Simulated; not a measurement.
Rows from a G0W0 calculation on CaSnO3 (Megawite) (G0W0 on LDA, plane waves, PAW; 2×2×2 mesh, 153 empty bands, screening to 42 eV), in eV. Spin-orbit coupling is left out.

```
row                        k  band   start       Σx  Σc at the solution      Vxc
  A                        Γ    v1   8.231  -25.994               4.977  -20.777
  B  (-0.500, 0.000, -0.500)    v1   8.341  -26.139               5.018  -20.849
  C                        Γ    c2  13.416  -15.251              -3.528  -20.848
  D                        Γ    v2   8.125  -25.542               5.047  -20.196
  E                        Γ    c1  10.864  -15.485              -2.466  -19.409
  F  (-0.500, 0.000, -0.500)    c1  13.530  -15.284              -3.481  -20.829
```

Work out each quasiparticle level and how far it moved.

The quasiparticle equation reads E = start + Σx + Σc(E) − Vxc.

```csv
row,E (eV),shift (eV)
A,7.992,−0.240
B,8.069,−0.272
C,15.485,+2.069
D,7.826,−0.299
E,12.321,+1.457
F,15.594,+2.064
```

Limits: not at the basis limit; no spin-orbit coupling; coarse k mesh.

The run (G0W0, LDA, CaSnO3, 20 atoms, k-mesh 2×2×2, cutoff 420 eV, 153 empty bands, screening cutoff 42 eV, contour deformation) took 3.3 s on 1 × NVIDIA GB200 (shared by up to 2 runs) with 24 threads of Arm Neoverse V2, shared host.

[Paths, hosts, dates, memory and timing lines, banners, echoed tables and standing remarks are left out of the program output.]

[Logs are printed without paths, hosts, clocks, repeated set-up lines and the standing remarks that a program may print on its own settings, such as how far it seeks lower states.]

[Runs of the session that timed out or met a known fault of the program may be left out.]

[Cells called generated may have been cut or substituted from an entry of the Crystallography Open Database or the Materials Project.]

[Hosts, paths, dates, database ids (printed as entryN), source tags and the programs' standing remarks are cut or masked in the printed files.]
